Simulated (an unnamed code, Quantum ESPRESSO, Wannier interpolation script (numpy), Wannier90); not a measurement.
# Spin Hall response of YRh, part 2 of 2

Aim: the intrinsic spin Hall conductivity of YRh and its change with filling.

Quantum ESPRESSO and Wannier90; PBE, plane waves, spinors with spin–orbit coupling; Wannier interpolation.

So far. Step 2 (The state with spin–orbit coupling): The run, held to time reversal, converged; its Fermi energy lies at 15.96 eV on this program's zero.

### 7. Check of the interpolation

Level of this step: PBE plane-wave DFT on spinors with spin-orbit coupling, PseudoDojo norm-conserving fully relativistic potentials; Wannier interpolation (Wannier90).

Before any sum the model is held against the path.

The input, w.win:

```
(the same file with)
geninterp = true
```

Run with:

```bash
> OMP_NUM_THREADS=1 postw90.x w > geninterp.out
```

Log:

```text
[excerpt: banners, tables of k-points and intermediate centres left out]
                                    SYSTEM
                                    ------
                              Lattice Vectors (Ang)
                    a_1     3.407000   0.000000   0.000000
                    a_2     0.000000   3.407000   0.000000
                    a_3     0.000000   0.000000   3.407000
                   Unit Cell Volume:      39.54726  (Ang^3)
                        Reciprocal-Space Vectors (Ang^-1)
                    b_1     1.844199   0.000000   0.000000
                    b_2     0.000000   1.844199   0.000000
                    b_3     0.000000   0.000000   1.844199
 *----------------------------------------------------------------------------*
 |   Site       Fractional Coordinate          Cartesian Coordinate (Ang)     |
 +----------------------------------------------------------------------------+
 | y    1   0.50000   0.50000   0.50000   |    1.70350   1.70350   1.70350    |
 | rh   1   0.00000   0.00000   0.00000   |    0.00000   0.00000   0.00000    |
 *----------------------------------------------------------------------------*
 *-------------------------------- POSTW90 -----------------------------------*
 |  Number of Wannier Functions               :                36             |
 |  Number of electrons per state             :                 1             |
 |  Scissor shift applied to conduction bands :             0.000             |
 |  Number of valence bands                   :       not defined             |
 |  Fermi energy (eV)                         :             0.000             |
 |  Output verbosity (1=low, 5=high)          :                 1             |
 |  Timing Level (1=low, 5=high)              :                 1             |
[... cut ...]
 |  Global interpolation k-points defined     :                 F             |
 *----------------------------------------------------------------------------*
 *----------------------------------------------------------------------------*
 *------------------------Generic Band Interpolation--------------------------*
 |  Compute Properties at given k-points      :                 T             |
 |  Calculate band gradients                  :                 F             |
 |  Write data into a single file             :                 T             |
 *----------------------------------------------------------------------------*
 *---------------------------------- K-MESH ----------------------------------*
 +----------------------------------------------------------------------------+
 |                    Distance to Nearest-Neighbour Shells                    |
 |                    ------------------------------------                    |
 |          Shell             Distance (Ang^-1)          Multiplicity         |
 |          -----             -----------------          ------------         |
 +----------------------------------------------------------------------------+
 | The b-vectors are chosen automatically                                     |
 | The following shells are used:                       1                     |
 +----------------------------------------------------------------------------+
 |                        Shell   # Nearest-Neighbours                        |
 |                        -----   --------------------                        |
 |                          1               6                                 |
 +----------------------------------------------------------------------------+
 | Completeness relation is fully satisfied [Eq. (B1), PRB 56, 12847 (1997)]  |
 +----------------------------------------------------------------------------+
 |                  b_k Vectors (Ang^-1) and Weights (Ang^2)                  |
 |                  ----------------------------------------                  |
 |            No.         b_k(x)      b_k(y)      b_k(z)        w_b           |
 |            ---        --------------------------------     --------        |
 +----------------------------------------------------------------------------+
 |                           b_k Directions (Ang^-1)                          |
 |                           -----------------------                          |
 |            No.           x           y           z                         |
 |            ---        --------------------------------                     |
 +----------------------------------------------------------------------------+
 Reading restart information from file w.chk :
 written on   at 20:54:00 ... done
 *---------------------------------------------------------------------------*
 |                      Generic Band Interpolation routines                  |
 *---------------------------------------------------------------------------*
 |                                All done.                                  |
 *---------------------------------------------------------------------------*
 *===========================================================================*
 *===========================================================================*
 All done: postw90 exiting
```

Hardware: 1 MPI rank of Arm Neoverse V1, shared host.

Wannier model against the run's bands. Electronic bands along the path, in eV, zero at the Fermi level; # counts the bands kept:

```csv
point,#9,#10,#11,#12,#13,#14,#15,#16
Γ,-1.78,-1.78,-1.55,-1.55,2.20,2.20,2.20,2.20
halfway,-1.76,-1.76,-1.49,-1.49,1.35,1.35,2.12,2.12
X,-1.77,-1.77,-1.33,-1.33,0.37,0.37,0.42,0.42
halfway,-2.00,-2.00,-0.32,-0.32,0.04,0.04,1.78,1.78
M,-0.70,-0.70,0.22,0.22,1.75,1.75,1.76,1.76
halfway,-1.87,-1.87,-1.60,-1.60,1.65,1.65,2.12,2.12
Γ,-1.78,-1.78,-1.55,-1.55,2.20,2.20,2.20,2.20
halfway,-2.30,-2.30,-2.20,-2.20,2.01,2.01,2.08,2.08
R,-0.98,-0.98,-0.98,-0.98,-0.64,-0.64,-0.64,-0.64
halfway,-1.99,-1.99,-0.34,-0.34,-0.03,-0.03,1.52,1.52
X,-1.77,-1.77,-1.33,-1.33,0.37,0.37,0.42,0.42
```

The same for DFT:

```csv
point,#9,#10,#11,#12,#13,#14,#15,#16
Γ,-1.78,-1.78,-1.55,-1.55,2.20,2.20,2.20,2.20
X,-1.77,-1.77,-1.33,-1.33,0.37,0.37,0.42,0.42
M,-0.70,-0.70,0.22,0.22,1.75,1.75,1.76,1.76
Γ,-1.78,-1.78,-1.55,-1.55,2.20,2.20,2.20,2.20
R,-0.98,-0.98,-0.98,-0.98,-0.64,-0.64,-0.64,-0.64
X,-1.77,-1.77,-1.33,-1.33,0.37,0.37,0.42,0.42
```

Numbers from this step:

```
miss along the path near the Fermi energy, r.m.s.  : 0.024 eV
miss along the path near the Fermi energy, largest : 0.1198 eV
```

### 8. Sums over the zone

The spin Berry curvature peaks sharply where spin–orbit coupling splits states near the Fermi energy, so the sum is repeated on finer meshes, and a temperature smooths the occupation step.

A script takes Wannier90's subspace and gauge as they are, with no iterations of its own, and reads the exact spin matrices. Pairs of states closer than 0.02 eV are damped in the spin and orbital sums (the key broadening serves the optics alone). Meshes are rounded to multiples of the Wannier mesh, and the results are averaged over the point group, which imposes its zeros and equalities. The key l_leaves_out drops the listed p shells from the orbital operator. 

The input, berry.in:

```
seed = w
model = wannier90
reduce_mesh = true
fermi_energy = 15.96378
temperature = 300
threads = 2
electrons = 12
meshes = 24 24 24  48 48 48  72 72 72
outer_window = 9.85 52.11
frozen_window = 9.85 18.96
l_leaves_out = 2 5  # p shells of the metals
broadening = 0.2
```

Run with:

```bash
> python berry.py berry.in
```

Log:

```text
Wannier interpolation of Berry-phase quantities

 bands 74, functions 36, k-points 64 (4 4 4), neighbours 6
 states in the outer window: 66 to 72; frozen: 16 to 20
 subspace: Omega_I = 35.3714 A^2 [...]; least singular value of the projections 1.43e-02; [...]; share on the trial orbitals 0.9435
 total spread 59.5171 A^2
   n      centre (A)                     spread (A^2)
   1    1.7035    1.7035    1.7035     2.6107
   2    1.7035    1.7035    1.7035     2.6107
   3    1.7035    1.7035    1.7035     2.7407
   4    1.7035    1.7035    1.7035     2.7407
   5    1.7035    1.7035    1.7035     2.7408
   6    1.7035    1.7035    1.7035     2.7408
[...]
sums are averaged over 96 operations of the point group (48 with time reversal)
 Fermi level of the model for 12 electrons at 300 K: 15.9226 eV (-41 meV from the typed one)
 model ready after 6 s

 anomalous Hall conductivity at the Fermi level (S/cm)
   mesh            T = 0: yz          zx          xy    |  T: yz          zx          xy       seconds   points summed
   24   24   24          0.0         0.0         0.0  |         0.0         0.0         0.0      18.2     13824
   48   48   48          0.0         0.0         0.0  |         0.0         0.0         0.0       7.8      5376
   72   72   72          0.0         0.0         0.0  |         0.0         0.0         0.0      20.2     14080
 mesh 24 24 24: spin Hall z:xy x:yz y:zx    1128.3    1128.3    1128.3; orbital    1774.9    1774.9    1774.9; Nernst   0.000   0.000   0.000
 mesh 48 48 48: spin Hall z:xy x:yz y:zx    1438.6    1438.6    1438.6; orbital    1755.2    1755.2    1755.2; Nernst   0.000   0.000   0.000
 mesh 72 72 72: spin Hall z:xy x:yz y:zx    1167.3    1167.3    1167.3; orbital    1727.2    1727.2    1727.2; Nernst   0.000   0.000   0.000
 largest part removed by the averaging on the shifted mesh 24 24 24 (noise of model and mesh): ahc 0, shc 456, ohc 366

 at the Fermi level, T = 300 K: states below 12.000, density of states 0.966 /eV a cell
[...]
plasma energies xx yy zz (eV):    4.086    4.086    4.086
[...]
spin Hall conductivity ((hbar/e) S/cm); rows current, columns field
   x         0.0        0.0        0.0
             0.0        0.0     1167.3
             0.0    -1167.3        0.0
   y         0.0        0.0    -1167.3
             0.0        0.0        0.0
          1167.3        0.0        0.0
   z         0.0     1167.3        0.0
         -1167.3        0.0        0.0
             0.0        0.0        0.0
 orbital (atom-centred) Hall conductivity ((hbar/e) S/cm); rows current, columns field
   x         0.0        0.0        0.0
             0.0        0.0     1727.2
             0.0    -1727.2        0.0
   y         0.0        0.0    -1727.2
             0.0        0.0        0.0
          1727.2        0.0        0.0
   z         0.0     1727.2        0.0
         -1727.2        0.0        0.0
             0.0        0.0        0.0
[...]
done after 52 s
```

It took 52 s on 2 threads; peak memory 0.34 GiB; 1.7 min of CPU time.

Counting electrons on the dense mesh moves the Fermi energy by -41 meV from the typed one; the mesh and smearing of the self-consistent run and the miss of the model all enter. All sums of the script use the moved value.

The model follows the run's bands within 1.5 eV of the Fermi energy to 24 meV r.m.s. and 120 meV at worst, inside the 50 and 400 meV that were set as limits.

On the meshes from coarse to fine the spin Hall component z:xy at 300 K reads 1128, 1439 and 1167 (hbar/e) S/cm. The last step changes it by about 23 %, so the sum is not converged.

T = 300 K, mesh [72, 72, 72]. The spin Hall conductivity, z:xy = x:yz = y:zx by shift of the Fermi energy, zero at the neutral filling:

```csv
shift of the Fermi energy (eV),"spin Hall conductivity, z:xy = x:yz = y:zx ((hbar/e) S/cm)"
-1.50,519
-1.40,256
-1.30,130
-1.20,84.8
-1.10,57.5
-1.00,38
-0.90,78
-0.80,112
-0.65,167
-0.55,172
-0.45,158
-0.35,185
-0.25,272
-0.15,502
-0.05,938
0.00,1167
0.05,1167
0.15,580
0.25,332
0.35,234
0.45,200
0.55,186
0.65,183
0.80,193
0.90,202
1.00,204
1.10,195
1.20,178
1.30,155
1.40,133
1.50,107
```

Lorentzian half width 0.2 eV; sound only where both levels lie in the frozen window. The interband conductivity, Re xx = Re yy = Re zz by photon energy:

```csv
photon energy (eV),"interband conductivity, Re xx = Re yy = Re zz (S/cm)"
0.0000,5184
0.2500,5334
0.5000,5007
0.7500,4502
1.0000,4097
1.2500,3572
1.5000,3217
1.7500,2951
2.0000,2874
2.2500,3053
2.5000,3391
2.7500,3821
3.0000,4541
3.2500,5095
3.5000,5447
3.7500,5808
4.0000,6166
4.2500,6289
4.5000,5887
4.7500,5374
5.0000,4969
5.2500,5042
5.5000,5577
5.7500,6172
6.0000,6342
```

### 9. Spin Hall conductivity by postw90

postw90 gives one component by its own formula, as a check of size and sign.

The input, w.win:

```
(the same file with)
berry = true
berry_task = shc
shc_method = qiao
berry_kmesh = 12 12 12
shc_alpha = 1
shc_beta = 2
shc_gamma = 3
kubo_adpt_smr = false
kubo_smr_fixed_en_width = 0.02
fermi_energy_min = 14.9638
fermi_energy_max = 16.9638
fermi_energy_step = 0.1
```

Run with:

```bash
> OMP_NUM_THREADS=1 mpirun -n 2 postw90.x w > shc.out
```

Log:

```text
[excerpt: banners, tables of k-points and intermediate centres left out]
                                    SYSTEM
                                    ------
                              Lattice Vectors (Ang)
                    a_1     3.407000   0.000000   0.000000
                    a_2     0.000000   3.407000   0.000000
                    a_3     0.000000   0.000000   3.407000
                   Unit Cell Volume:      39.54726  (Ang^3)
                        Reciprocal-Space Vectors (Ang^-1)
                    b_1     1.844199   0.000000   0.000000
                    b_2     0.000000   1.844199   0.000000
                    b_3     0.000000   0.000000   1.844199
 *----------------------------------------------------------------------------*
 |   Site       Fractional Coordinate          Cartesian Coordinate (Ang)     |
 +----------------------------------------------------------------------------+
 | y    1   0.50000   0.50000   0.50000   |    1.70350   1.70350   1.70350    |
 | rh   1   0.00000   0.00000   0.00000   |    0.00000   0.00000   0.00000    |
 *----------------------------------------------------------------------------*
 *-------------------------------- POSTW90 -----------------------------------*
 |  Number of Wannier Functions               :                36             |
 |  Number of electrons per state             :                 1             |
 |  Scissor shift applied to conduction bands :             0.000             |
 |  Number of valence bands                   :       not defined             |
 |  Fermi energy     :      21 steps from   14.964 to   16.964 eV             |
 |  Output verbosity (1=low, 5=high)          :                 1             |
 |  Timing Level (1=low, 5=high)              :                 1             |
[... cut ...]
 +----------------------------------------------------------------------------+
 | Completeness relation is fully satisfied [Eq. (B1), PRB 56, 12847 (1997)]  |
 +----------------------------------------------------------------------------+
 |                  b_k Vectors (Ang^-1) and Weights (Ang^2)                  |
 |                  ----------------------------------------                  |
 |            No.         b_k(x)      b_k(y)      b_k(z)        w_b           |
 |            ---        --------------------------------     --------        |
 +----------------------------------------------------------------------------+
 |                           b_k Directions (Ang^-1)                          |
 |                           -----------------------                          |
 |            No.           x           y           z                         |
 |            ---        --------------------------------                     |
 +----------------------------------------------------------------------------+
 Reading restart information from file w.chk :
 written on   at 20:54:00 ... done
 Reading overlaps from w.mmn in get_AA_R
 Reading spin matrices from w.spn in get_SS_R : Created
 Reading spin matrices from w.spn in get_SHC_R : Created
 Reading overlaps from w.mmn in get_SHC_R
 Properties calculated in module  b e r r y
   * Spin Hall Conductivity
     Qiao's SHC (Phys.Rev.B 98.214402)
     Fermi energy scan
 Calculation started
 Interpolation grid: 12 12 12
 Using fixed smearing
       fixed smearing width    0.020 eV
 Output data files related to Spin Hall conductivity:
   * w-shc-fermiscan.dat
 All done: postw90 exiting
```

Hardware: 2 MPI ranks.

T = 0 K, mesh [12, 12, 12]. Spin Hall conductivity, z:xy against shift of the Fermi energy, zero at the Fermi energy typed for the model:

```csv
shift of the Fermi energy (eV),"spin Hall conductivity, z:xy ((hbar/e) S/cm)"
-1.000,143
-0.900,77
-0.800,386
-0.700,385
-0.600,548
-0.500,212
-0.400,257
-0.300,545
-0.200,404
-0.100,4974
0.000,1180
0.100,1671
0.200,1531
0.300,207
0.400,215
0.500,171
0.600,145
0.700,483
0.800,144
0.900,141
1.000,108
```

The scan is centred on the Fermi energy typed for the model. At zero temperature and on this coarse mesh it is a rough check: at zero shift it gives 1180, and the dense sum at 300 K gave 1167 for this component, at a Fermi energy moved by -41 meV.

### 10. Summary of results

```
spin Hall conductivity z:xy (spin:current,field) at 300 K : 1167 (hbar/e) S/cm
Wannier functions                                         : 36, miss along the path 24 meV r.m.s. near the Fermi energy
```

**Reading.** The spin Hall conductivity z:xy is 1167 (hbar/e) S/cm (in doubt, see below). Within ±1.0 eV this spin Hall component is largest in size, about 1167, with the Fermi energy shifted by 0.00 eV; away from zero shift the mesh wasn't checked. In doubt: the spin Hall value (not converged in the mesh). Only the intrinsic part is computed; wherever there are carriers, scattering adds side-jump and skew parts of either sign.

[Logs and program files are shortened in this print: banners, set-up blocks, solver, clock and traceback lines can be left out without a mark of their own.]

[Logs are printed without paths, hosts, clocks, repeated set-up lines and the standing remarks that a program may print on its own settings, such as how far it seeks lower states.]

[Hosts, paths, dates, database ids (printed as entryN), source tags and the programs' standing remarks are cut or masked in the printed files.]

[Where a cell is said to come from a database of computed structures, the database is the Materials Project.]

[Lattice constants of own cells that a recipe calls measured were typed without a cited source.]

[This study's Quantum ESPRESSO runs used version 7.5.]
